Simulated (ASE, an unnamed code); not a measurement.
## Forces and charges in ThTi2O6 (C2/m) (216 atoms)

What does DFT give for ThTi2O6 (C2/m) (216 atoms) as built?

Main program and level: unnamed code; Kohn-Sham DFT, PBE, PAW (set soft_2), plane waves.

## 1. The structure

The cell holds 216 atoms: 24 Th, 48 Ti and 144 O. Its edges and angles: a = 19.644 Å, b = 11.472 Å, c = 14.072 Å, α = 90.0°, β = 118.8°, γ = 90.0°. It derives from ThTi2O6 (C2/m), repeated 2×3×2. ThTi2O6, space group C2/m, structure from the Crystallography Open Database, 2 x 3 x 2 conventional cells; every coordinate displaced by a Gaussian of 0.01 Å.

What the set-up can't give: Sampling is at Γ alone, for a cell whose shortest periodic width is 11 Å. The levels lack spin–orbit coupling, which is large for the heavy elements here.

## 2. Plane-wave single point

One self-consistent run at the given positions yields energy and forces.

input.yaml

```yaml
crystal:
  lattice:
    - [19.644, 0.0, 0.0]
    - [0.0, 11.472, 0.0]
    - [-6.78784, 0.0, 12.32665]
  atoms:
    - { symbol: Th, position: [0.00037, 0.0016, 0.00114] }
    - { symbol: Th, position: [0.25045, 0.16598, 0.00014] }
    - { symbol: Ti, position: [0.41093, 0.00015, 0.19713] }
    - { symbol: Ti, position: [0.08958, 0.0006, 0.30269] }
    - { symbol: Ti, position: [0.16077, 0.16671, 0.19674] }
    - { symbol: Ti, position: [0.33988, 0.16711, 0.30341] }
    - { symbol: O, position: [0.39827, 0.16583, 0.20566] }
    - { symbol: O, position: [0.10058, 0.16665, 0.29446] }
    - { symbol: O, position: [0.14866, 0.00086, 0.20648] }
    - { symbol: O, position: [0.35068, 0.00015, 0.29442] }
    - { symbol: O, position: [0.48728, 0.99897, 0.15734] }
    - { symbol: O, position: [0.01279, 0.99937, 0.34436] }
    - { symbol: O, position: [0.2375, 0.16717, 0.15758] }
    - { symbol: O, position: [0.26284, 0.16679, 0.3431] }
    - { symbol: O, position: [0.3302, 0.99963, 0.05901] }
    - { symbol: O, position: [0.16974, 0.00026, 0.44146] }
    - { symbol: O, position: [0.08014, 0.16647, 0.05954] }
    - { symbol: O, position: [0.41946, 0.16603, 0.44157] }
    - { symbol: Th, position: [0.0, 0.00026, 0.50022] }
    - { symbol: Th, position: [0.25126, 0.1672, 0.49983] }
    - { symbol: Ti, position: [0.41076, 0.99957, 0.69676] }
    - { symbol: Ti, position: [0.08921, 0.00035, 0.80134] }
    - { symbol: Ti, position: [0.16066, 0.16577, 0.69658] }
    - { symbol: Ti, position: [0.33798, 0.16615, 0.80204] }
    - { symbol: O, position: [0.39891, 0.16438, 0.70602] }
    - { symbol: O, position: [0.10065, 0.16617, 0.7941] }
    - { symbol: O, position: [0.14867, 6.0e-05, 0.70511] }
    - { symbol: O, position: [0.35018, 0.99941, 0.79374] }
    - { symbol: O, position: [0.488, 0.00169, 0.65729] }
    - { symbol: O, position: [0.01323, 0.00074, 0.84264] }
    - { symbol: O, position: [0.23654, 0.1677, 0.65685] }
    - { symbol: O, position: [0.26307, 0.16561, 0.84386] }
    [... 178 atom lines left out ...]
    - { symbol: O, position: [0.7369, 0.83345, 0.65711] }
    - { symbol: O, position: [0.7628, 0.83388, 0.84283] }
    - { symbol: O, position: [0.82964, 0.66582, 0.55911] }
    - { symbol: O, position: [0.6706, 0.66701, 0.94203] }
    - { symbol: O, position: [0.58088, 0.83288, 0.55927] }
    - { symbol: O, position: [0.92039, 0.83285, 0.94124] }
kpoints:
  mp_grid: { grid: [1, 1, 1] }
hamiltonian:
  xc: pbe
scf:
  occupations: { method: fixed }
output:
  forces: true
  stress: true
  populations: true
  dos:
    method: { smearing: { sigma: 0.1 } }
    de: 0.1
    projected: { site_lists: { O: [O], Th: [Th], Ti: [Ti] } }
  eigenvalues: true
  write_density: true
  write_potential: true
  volumetric_format: npy
```

Command:

```sh
dft run input.yaml --threads 4 --pin off --max-ram 15872MiB --backend cpu --events-out ev --progress --plain --runs-dir out
```

Numbers of over 12 decimals in the logs are rounded to 6 here.

Output:

```text
Th: projections on atomic orbitals take those of the free atom [Xe 4f14 5d10] 5f0 6s2 6p6 6d2 7s2, of charge +0.00 (hamiltonian.pseudopotentials.projection_atoms); the dataset's partial waves leave at most 9.8e-5 of an orbital's norm unspanned inside its sphere
Engine: dft, aarch64-unknown-linux-gnu
Pseudopotentials: kind: paw
Pseudopotential: Th, paw, valence charge 12, recommended cutoff 420 eV (normal), Th.paw
Pseudopotential: Ti, paw, valence charge 12, recommended cutoff 420 eV (normal), Ti.paw
Pseudopotential: O, paw, valence charge 6, recommended cutoff 420 eV (normal), O.paw
[... 5 lines on functional and potentials left out ...]
Crystal: 216 atoms, lattice volume = 2777.884 Å³
Basis set: ecut = 420 eV, 54319 PW (Γ), exchange–correlation on 270×160×192 points (8 copies of the dense FFT grid, shifted against one another)
Bands: 1080, of which v1, the nominal top of the filled ones, is band 864 counted from 1 (863 counted from 0)
Symmetry: 1 space group operations
Space group: P1 (ITA 1), of the structure as read, at distance tolerance 1.4e-4 Å
k-points: 1
[... 7 lines on functional and potentials left out ...]
Initial density: superposition of atomic densities (neutral atoms: chi_scale 0, normalization atom), corrected by the library's trained network
Initial wavefunctions: pseudopotential atomic-orbital guess
Functional: x = pbe(κ = 0.804, μ = 0.219515), c = pbe(β = 0.066725)
SCF iter   1: F=—  HF=-519657.925541 eV  |F-HF|=—  |Δ(HF+E_count)|=         —  Δρ=2.65e-3  dr2=7.99e-2  ethr=1.77e-3  ⟨swp⟩=3.0  Hψ=3513  notcnv=0  defer=201
preconditioner: auto → Resta (q_TF=auto, 2.521 Å⁻¹)  ε∞=6.2  [insulator: Δε(μ)=3.175 eV  Ē_g=11.074 eV  n_scr=752 (ndim 8)  ℏωp=25.4 eV  f_vac=0.076  ε∞_Penn≈6.2]
SCF iter   2: F=—  HF=-519657.989255 eV  |F-HF|=—  |Δ(HF+E_count)|=   6.37e-2  Δρ=1.39e-3  dr2=1.52e-2  ethr=4.63e-6  ⟨swp⟩=4.0  Hψ=2958  notcnv=0  defer=214
SCF iter   3: F=—  HF=-519658.015320 eV  |F-HF|=—  |Δ(HF+E_count)|=   2.61e-2  Δρ=6.42e-4  dr2=4.99e-3  ethr=8.82e-7  ⟨swp⟩=2.0  Hψ=1313  notcnv=0  defer=214
SCF iter   4: F=—  HF=-519658.022431 eV  |F-HF|=—  |Δ(HF+E_count)|=   7.11e-3  Δρ=1.09e-4  dr2=2.99e-4  ethr=2.89e-7  ⟨swp⟩=2.0  Hψ=1524  notcnv=0  defer=201
SCF iter   5: F=—  HF=-519658.022744 eV  |F-HF|=—  |Δ(HF+E_count)|=   3.13e-4  Δρ=6.49e-5  dr2=1.36e-4  ethr=1.73e-8  ⟨swp⟩=2.0  Hψ=1743  notcnv=0  defer=201
SCF iter   6: F=—  HF=-519658.023056 eV  |F-HF|=—  |Δ(HF+E_count)|=   3.12e-4  Δρ=3.76e-5  dr2=4.28e-5  ethr=7.86e-9  ⟨swp⟩=2.0  Hψ=1743  notcnv=0  defer=201
SCF iter   7: F=—  HF=-519658.022976 eV  |F-HF|=—  |Δ(HF+E_count)|=   8.03e-5  Δρ=1.23e-5  dr2=3.79e-6  ethr=2.48e-9  ⟨swp⟩=2.0  Hψ=1743  notcnv=0  defer=201
SCF iter   8: F=—  HF=-519658.022980 eV  |F-HF|=—  |Δ(HF+E_count)|=   3.57e-6  Δρ=5.68e-6  dr2=1.05e-6  ethr=2.19e-10  ⟨swp⟩=2.0  Hψ=1527  notcnv=0  defer=201
SCF iter   9: F=—  HF=-519658.022980 eV  |F-HF|=—  |Δ(HF+E_count)|=   5.10e-7  Δρ=3.95e-6  dr2=4.35e-7  ethr=6.09e-11  ⟨swp⟩=2.0  Hψ=1717  notcnv=0  defer=201
SCF iter  10: F=-519658.022980 eV  HF=-519658.022980 eV  |F-HF|=1.69e-8  |Δ(HF+E_count)|=   4.42e-9  Δρ=1.08e-6  dr2=3.31e-8  ethr=5.79e-12  ⟨swp⟩=18.0  Hψ=9385  notcnv=0
SCF 1 converged in 10 iterations: F = -519658.022980 eV  dr2 = 3.31e-8
  greatest PAW one-centre occupation: 0.999 electrons in one spin orbital (limit 2), on the Ti atom at site 201 (counted from 0), in its partial waves of l = 0
SCF converged after 10 iterations
Free energy (F): -519658.022980 eV
Harris-Foulkes:  -519658.022980 eV  (|F-HF|=1.69e-8)
Internal energy: -519658.022980 eV  (E = F + TS)
E sigma→0 (E₀):  -519658.022980 eV
Fermi energy:    8.489585 eV
--- Per-component energies (eV) ---
  E_band       = -10365.963633
  E_kinetic    = 43921.861224
  E_local      = -119686.795900  (includes V_loc(G=0)·N_el)
  E_nonlocal   = 10836.142783
  E_hartree    = 46338.938728
  E_xc         = -24762.253151
  E_vxc        = -23830.514828  (∫ρ·V_xc dr)
  E_paw        = -362103.163763  (= ΣΔE_a)
  E_vpaw       = -14284.896726  (= ΣTr[D̂ρ^β])
  E_aug_tail   = 0.359262  (compensation charges beyond the density's cutoff)
  E_ewald      = -114203.112163
  E_smearing   = -0.000000  (= −TS)
  E_closure    = 0.000000  (closes the sum)
  Σ components = -519658.022980   (vs F -519658.022980, Δ=0.00e0)
--- Forces (eV/Å), atoms counted from 1 ---
  atom   1  Th     0.02257626    -0.22916284    -0.01489677
  atom   2  Th    -0.18081606     0.38875811     0.06838475
  atom   3  Ti     1.07816034     0.05622114     0.80249170
  atom   4  Ti    -1.15955413    -0.19431945    -0.48425848
  atom   5  Ti     1.00052790     0.10091598     1.07744548
  atom   6  Ti    -1.13311343     0.01279827    -1.00529779
  atom   7  O     -1.23001294     0.00597764     0.26921607
  atom   8  O      1.23687429     0.07551109    -0.25313710
  atom   9  O     -1.19685005    -0.33760929     0.10156066
  atom  10  O      1.31134961    -0.07015150    -0.26596099
  atom  11  O      0.77431810     0.03279653    -1.07844104
  atom  12  O     -0.73530534     0.06860343     0.77043084
  atom  13  O      0.97167377    -0.03003113    -1.12212257
  atom  14  O     -0.90078799     0.01113289     1.10547071
[...]
atom 215  O     -1.00325339     0.04850413    -1.33808374
  atom 216  O      0.84286391     0.09236646     1.09458978
  max |Σ_I F_I| component: 1.13e-5 eV/Å
--- Stress (GPa, compression-positive) ---
        1.895655       0.037000       2.371833
        0.037000       4.897574      -0.002621
        2.371834      -0.002621       6.721969
  P = ⅓ Tr σ = 4.5051 GPa (45.051 kbar)
--- Band table (eV) ---
  k-point 0: bands = ["-47.5269", "-47.5156", "-47.5095", "-47.5069", [... 1064 levels ...], "13.8595", "13.8612", "13.8658", "13.8749", "13.8837", "13.8958", "13.9039", "13.9107", "13.9237", "13.9302", "13.9328", "13.9439"]
--- Löwdin populations: 216 sites ---
  site symbol       q [e]
     0     Th     10.8091
     1     Th     10.8143
     2     Ti     10.6847
[...]
215      O      6.5281
  spilling = 0.003115 (of n_electrons = 1728.000000)
```

The job ended after 5.1 min (4 threads of Arm Neoverse V1, shared host; peak memory 6.7 GiB; 20 min of CPU time).

The run gave:

* free energy: -519658.0230 eV
* free energy per atom: -2405.8242 eV/atom
* SCF cycles: 10
* pressure: 4.505 GPa
* r.m.s. force component: 0.7603 eV/Å
* longest force: 2.052 eV/Å
* Fermi energy: 8.49 eV
* gap (highest filled to lowest empty level): 3.174 eV
* spilling of the projection: 0.003115

Neighbours are counted within 2.64 Å (O-Ti), 3.18 Å (O-Th).

Length of the force by element and coordination:

| element | coordination | atoms | mean length of the force (eV/Å) | spread | least | most |
| --- | --- | --- | --- | --- | --- | --- |
| O | all | 144 | 1.45 | 0.218 | 0.885 | 2.05 |
| O | 3 | 96 | 1.52 | 0.225 | 0.885 | 2.05 |
| O | 4 | 48 | 1.30 | 0.0853 | 1.09 | 1.51 |
| Th | all | 24 | 0.306 | 0.146 | 0.084 | 0.674 |
| Ti | all | 48 | 1.11 | 0.283 | 0.367 | 1.57 |

Löwdin charges by element and coordination (they lack the spilled electrons, 0.025 e an atom on average):

| element | coordination | atoms | mean charge (e) | spread | least | most |
| --- | --- | --- | --- | --- | --- | --- |
| O | all | 144 | -0.600 | 0.0634 | -0.691 | -0.520 |
| O | 3 | 96 | -0.558 | 0.028 | -0.594 | -0.520 |
| O | 4 | 48 | -0.683 | 0.0038 | -0.691 | -0.676 |
| Th | all | 24 | 1.19 | 0.0052 | 1.18 | 1.20 |
| Ti | all | 48 | 1.32 | 0.0027 | 1.31 | 1.32 |

States in the cell by windows of 1 eV, zero at the Fermi level; the larger projections on atomic orbitals stand beside the total:

| from (eV) | to (eV) | total | O p | Ti d |
| --- | --- | --- | --- | --- |
| -10 | -5 | 0.0 | 0.0 | 0.0 |
| -5 | -4 | 53.5 | 36.6 | 10.2 |
| -4 | -3 | 229.0 | 160.9 | 42.1 |
| -3 | -2 | 184.3 | 139.2 | 24.4 |
| -2 | -1 | 198.0 | 165.3 | 14.9 |
| -1 | 0 | 195.9 | 176.8 | 5.6 |
| 0 | 1 | 3.2 | 2.9 | 0.0 |
| 1 | 2 | 0.0 | 0.0 | 0.0 |
| 2 | 3 | 0.1 | 0.0 | 0.1 |
| 3 | 4 | 153.8 | 17.1 | 123.8 |
| 4 | 5 | 146.3 | 22.0 | 98.8 |

With fixed occupations the program's Fermi level is the highest filled level; weight inside the gap is the broadening of levels at its edges.

Between -26 and -10 eV lie 432 more states.

The stored curve holds about 1296 of the 1728 electrons; the rest, give or take the few that broadening carries across the Fermi level, lie in deeper levels below its range.

The levels nearest the highest filled one (over half full), pooled over k-points and spins:

| level less the highest filled one (eV) | occupation |
| --- | --- |
| -0.0533 | 2 |
| -0.0288 | 2 |
| -0.0204 | 2 |
| -0.0066 | 2 |
| -0.0053 | 2 |
| 0 | 2 |
| 3.17 | 0 |
| 3.18 | 0 |
| 3.23 | 0 |
| 3.24 | 0 |
| 3.25 | 0 |
| 3.27 | 0 |

Valence density in the ac plane at fractional y = 0.000, with atoms of Th and Ti and O within 0.2 Å of it. It is the smooth field of the valence electrons, not physical close to the nuclei.

Ten even steps from '0' (-0.02 × 1e0 e/Å³) to '9' (9.86 × 1e0 e/Å³), each cell a mean:
```
1100000003531000000000000011111000000245200000
0000000025520000000000000001000000001463000000
1321000011000000000000000000023100001110000000
5731145200000000000012100000375213541000000000
3202797200000000001474100001221049940000000000
0002441011100000001331001100000034200111000000
1100000256300000000000278510010000013651000000
5200000242000000000001686213641000014310000000
3000000000000000000001110025420000000000000000
0000000000000000001331000001000000000000000000
1111000000000000025630000000111100000000000001
0110000000000000012100000011001100000000000000
1100000003531000000000000011111000000144200000
0000000026520000000000000001000000001463100000
1321000111000000000000000000023200001110000000
5631145200000000000022100000365213541000000000
3201797200000000001474100001221049940000000000
0002431011100000001331001100000134200110000000
1100000256300000000000378510110000013641000000
5200000243000000000001586213641000014410000000
3000000000000000000001110025410000000000000000
0000000000000000002431000001000000000000000000
1111000000000000015630000000111100000000000000
0010000000000000012100000011001100000000000000
```
Columns run along a (16.0 Å, from fractional 0.00 to 0.81 of the cell), rows up along c (14.1 Å). Atoms in or near the plane, at fractional coordinates: Th at (0.00, 0.00), Ti at (0.41, 0.20), Ti at (0.09, 0.30), O at (0.15, 0.21), O at (0.35, 0.29), O at (0.49, 0.16), O at (0.01, 0.34), O at (0.33, 0.06), O at (0.17, 0.44), Ti at (0.41, 0.70), Ti at (0.09, 0.80), O at (0.15, 0.71), O at (0.35, 0.79), O at (0.49, 0.66) and more.

Electrostatic potential energy in the ac plane at fractional y = 0.000, with atoms of Th and Ti and O within 0.2 Å of it. With pseudopotentials it is smooth inside the atoms' cores, unlike the true potential.

Ten even steps from '0' (-41 eV) to '9' (16 eV), each cell a mean:
```
99998312799999999999750000268999952149999999999
99984015999999999998864345789999611389999999999
98776689999999999999888875358877657899999999999
53236899999999986579999820056322479999999999756
21237999999999720169888744652212589999999994003
23477669999999623686546888853346765899999983247
77851038999999988732125877887787201699999999885
99832489999999997422246201699995236999999999863
99988999999999987545684125888999899999999999865
78999999999999632689998776667899999999999974248
78999999999995003899987410015789999999999720169
78999988999996579999872000016899999889999856899
89998422799999999999750000268999962259999999999
99993015999999999998864236789999610279999999999
97766689999999999999888874358876657999999999999
53236899999999986579999820156322479999999999755
21237999999999720169888744652212589999999995003
33577569999999633686446899853346876899999984358
78851039999999988632225776787787201699999999885
99832489999999997422246212799995226999999999863
99989999999999987545684125889999899999999999865
78999999999999522699998776567899999999999974248
68999999999995103899997510015789999999999830169
78999998999996579999873000016899999889999855899
```
Columns run along a (16.0 Å, from fractional 0.09 to 0.90 of the cell; values clipped at the 3rd and 97th percentile), rows up along c (14.1 Å). Atoms in or near the plane, at fractional coordinates: Ti at (0.41, 0.20), Ti at (0.09, 0.30), O at (0.15, 0.21), O at (0.35, 0.29), O at (0.49, 0.16), O at (0.33, 0.06), O at (0.17, 0.44), Ti at (0.41, 0.70), Ti at (0.09, 0.80), O at (0.15, 0.71), O at (0.35, 0.79), O at (0.49, 0.66), O at (0.33, 0.56), O at (0.17, 0.94) and more.

Mean Löwdin charges: O -0.60, Th +1.19, Ti +1.32 e (they miss 0.31 % of the electrons, so they add up to more than the cell's charge). The largest share in the top eV of filled states is O p (91 % of the projected weight), and in the lowest eV of empty states Ti d (80 % of the projected weight).

## 3. Structure statistics

Bonds and neighbours are counted at the geometry of the runs.

Density 6.08 g/cm³, 12.86 Å³ an atom.

Pair distribution functions g(r), in bins of 0.2 Å:

| r (Å) | total | O-O | O-Ti | O-Th | Ti-Ti | Ti-Th | Th-Th |
| --- | --- | --- | --- | --- | --- | --- | --- |
| 1.70 | 0.02 | 0.00 | 0.05 | 0.00 | 0.00 | 0.00 | 0.00 |
| 1.90 | 2.56 | 0.00 | 8.65 | 0.00 | 0.00 | 0.00 | 0.00 |
| 2.10 | 0.87 | 0.00 | 2.95 | 0.00 | 0.00 | 0.00 | 0.00 |
| 2.30 | 1.39 | 0.06 | 0.45 | 8.30 | 0.00 | 0.00 | 0.00 |
| 2.50 | 0.17 | 0.38 | 0.00 | 0.00 | 0.00 | 0.00 | 0.00 |
| 2.70 | 1.41 | 3.19 | 0.00 | 0.00 | 0.00 | 0.00 | 0.00 |
| 2.90 | 1.62 | 3.08 | 0.00 | 1.75 | 0.00 | 0.00 | 0.00 |
| 3.10 | 0.58 | 0.52 | 0.00 | 0.00 | 7.10 | 0.00 | 0.00 |
| 3.30 | 0.82 | 1.84 | 0.00 | 0.00 | 0.00 | 0.00 | 0.00 |
| 3.50 | 0.54 | 0.63 | 0.00 | 0.00 | 0.00 | 5.25 | 0.00 |
| 3.70 | 0.75 | 0.03 | 1.39 | 0.43 | 0.07 | 5.20 | 0.27 |
| 3.90 | 1.89 | 2.00 | 1.80 | 0.64 | 3.08 | 2.98 | 6.05 |
| 4.10 | 0.54 | 0.01 | 0.90 | 1.82 | 0.00 | 0.00 | 0.00 |
| 4.30 | 0.93 | 0.00 | 3.12 | 0.00 | 0.00 | 0.00 | 0.00 |
| 4.50 | 1.08 | 0.76 | 0.99 | 3.04 | 0.00 | 0.00 | 0.00 |
| 4.70 | 1.38 | 1.41 | 1.48 | 2.13 | 0.00 | 0.00 | 0.00 |
| 4.90 | 1.23 | 1.17 | 1.44 | 1.30 | 1.92 | 0.00 | 0.00 |
| 5.10 | 0.62 | 1.21 | 0.27 | 0.00 | 0.00 | 0.00 | 0.00 |
| 5.30 | 1.38 | 1.57 | 0.33 | 0.68 | 4.84 | 3.21 | 6.64 |
| 5.50 | 1.06 | 1.39 | 0.00 | 1.94 | 0.07 | 3.07 | 0.00 |
| 5.70 | 0.37 | 0.32 | 0.79 | 0.00 | 0.00 | 0.00 | 0.00 |
| 5.90 | 0.75 | 0.67 | 1.07 | 0.88 | 0.00 | 0.00 | 0.00 |
| 6.10 | 1.33 | 1.68 | 0.82 | 2.07 | 0.62 | 0.03 | 0.00 |
| 6.30 | 0.88 | 1.00 | 0.90 | 0.00 | 1.18 | 2.35 | 0.00 |
| 6.50 | 0.74 | 0.41 | 1.52 | 0.00 | 0.04 | 2.19 | 0.09 |
| 6.70 | 1.39 | 1.56 | 0.71 | 1.54 | 2.05 | 2.06 | 4.11 |
| 6.90 | 0.62 | 0.30 | 1.42 | 0.47 | 0.00 | 0.00 | 0.00 |
| 7.10 | 1.48 | 1.06 | 1.67 | 2.30 | 2.16 | 0.90 | 1.86 |

Bonds by pair of elements; cutoffs follow the first minimum of g(r), held within bounds set by covalent radii, and pairs that aren't listed don't count as bonded:

| pair A-B | cutoff (Å) | bonds | mean length (Å) | spread (Å) | shortest (Å) | B about A | A about B |
| --- | --- | --- | --- | --- | --- | --- | --- |
| O-Ti | 2.64 | 288 | 1.97 | 0.129 | 1.80 | 2 | 6 |
| O-Th | 3.18 | 192 | 2.50 | 0.264 | 2.31 | 1.33 | 8 |

How many atoms have how many bonded neighbours:

| element | mean | 3 | 4 | 6 | 8 |
| --- | --- | --- | --- | --- | --- |
| O | 3.33 | 96 | 48 | 0 | 0 |
| Th | 8 | 0 | 0 | 0 | 24 |
| Ti | 6 | 0 | 0 | 48 | 0 |

Bond angles (no mean is given where the spread exceeds 20°):

| angle | count | mean (°) | spread (°) |
| --- | --- | --- | --- |
| O-Ti-O | 720 | - | - |
| O-Th-O | 672 | - | - |
| Th-O-Ti | 336 | 110 | 17.1 |
| Ti-O-Ti | 192 | - | - |
| Th-O-Th | 48 | 108 | 0.5 |

Bond length by coordination (bonds to H left out):

| element | coordination | atoms | mean bond length (Å) |
| --- | --- | --- | --- |
| O | 3 | 96 | 2.13 |
| O | 4 | 48 | 2.26 |

For some of the pairs, g(r) has its first main peak near 2.69 Å (O-O), 1.88 Å (O-Ti), 2.35 Å (O-Th), 3.12 Å (Ti-Ti), 3.62 Å (Ti-Th) and 3.82 Å (Th-Th). Counting bonds as in the table, 67 % of O atoms have 3, all Th atoms have 8 and all Ti atoms have 6 bonded neighbours.

The surroundings of O124, which bears the longest force, nearest first, numbered as they follow in the input and with coordinates relative to it.

| atom | x | y | z | distance (Å) | bonds | Löwdin charge (e) | Fx | Fy | Fz (eV/Å) |
| --- | --- | --- | --- | --- | --- | --- | --- | --- | --- |
| O124 | 0.00 | 0.00 | 0.00 | 0.00 | 3 | -0.52 | 1.08 | -0.14 | 1.74 |
| Ti112 | -0.65 | 0.01 | -1.67 | 1.80 | 6 | 1.31 | -0.52 | 0.14 | -1.39 |
| Th200 | 1.16 | -1.92 | 0.74 | 2.36 | 8 | 1.20 | 0.27 | 0.22 | -0.06 |
| Th128 | 1.19 | 1.91 | 0.73 | 2.37 | 8 | 1.19 | 0.05 | 0.07 | -0.04 |
| O116 | -0.34 | 1.90 | -1.79 | 2.64 | 4 | -0.69 | 1.13 | -0.02 | -0.17 |
| O188 | -0.35 | -1.92 | -1.80 | 2.65 | 4 | -0.68 | 1.34 | 0.09 | -0.23 |
| O120 | -2.40 | 0.00 | -1.18 | 2.68 | 3 | -0.58 | -1.40 | -0.01 | 1.04 |
| O141 | 2.35 | 0.01 | 1.45 | 2.76 | 3 | -0.54 | -0.76 | -0.23 | -0.71 |
| O117 | 1.19 | -0.02 | -2.91 | 3.14 | 4 | -0.69 | -1.20 | 0.22 | 0.29 |
| O139 | -0.14 | 1.91 | 2.66 | 3.28 | 3 | -0.58 | 1.29 | 0.02 | -0.93 |
| O211 | -0.14 | -1.91 | 2.67 | 3.29 | 3 | -0.58 | 1.33 | -0.01 | -1.11 |
| O122 | 2.50 | 1.92 | -1.19 | 3.37 | 3 | -0.59 | -0.80 | -0.04 | 0.97 |
| O194 | 2.51 | -1.91 | -1.21 | 3.38 | 3 | -0.58 | -1.31 | -0.06 | 1.21 |

The column of bonds counts only the pairs O-Ti within 2.64 Å, O-Th within 3.18 Å; other neighbours, such as metal atoms beside each other in a compound, aren't counted, and periodic images can show an atom twice.

## 4. What came out

```json
{
 "free energy per atom": "-2405.8242 eV/atom",
 "density": "6.08 g/cm³",
 "pressure": "4.505 GPa",
 "r.m.s. force component": "0.7603 eV/Å",
 "gap (highest filled to lowest empty level)": "3.174 eV",
 "wall time of the 1 DFT run": "5.1 min"
}
```

**Reading.** The highest filled and lowest empty levels differ by 3.17 eV at Γ alone; the mesh holds the band edges only if they fold onto it, so the gap at this level can be narrower or closed. Counting bonds as in the table, 67 % of O atoms have 3, all Th atoms have 8 and all Ti atoms have 6 bonded neighbours.

**Limits.** The geometry starts from published positions, was displaced at random and isn't relaxed at this level: its force components are 0.76 eV/Å r.m.s. The stress is far from hydrostatic: its diagonal is 1.9, 4.9, 6.7 GPa, compression counted positive. The pressure of 4.5 GPa belongs to a cell and atoms that aren't relaxed at this level.

[Logs are printed without paths, hosts, clocks, repeated set-up lines and the standing remarks that a program may print on its own settings, such as how far it seeks lower states.]

[Hosts, paths, dates, database ids (printed as entryN), source tags and the programs' standing remarks are cut or masked in the printed files.]
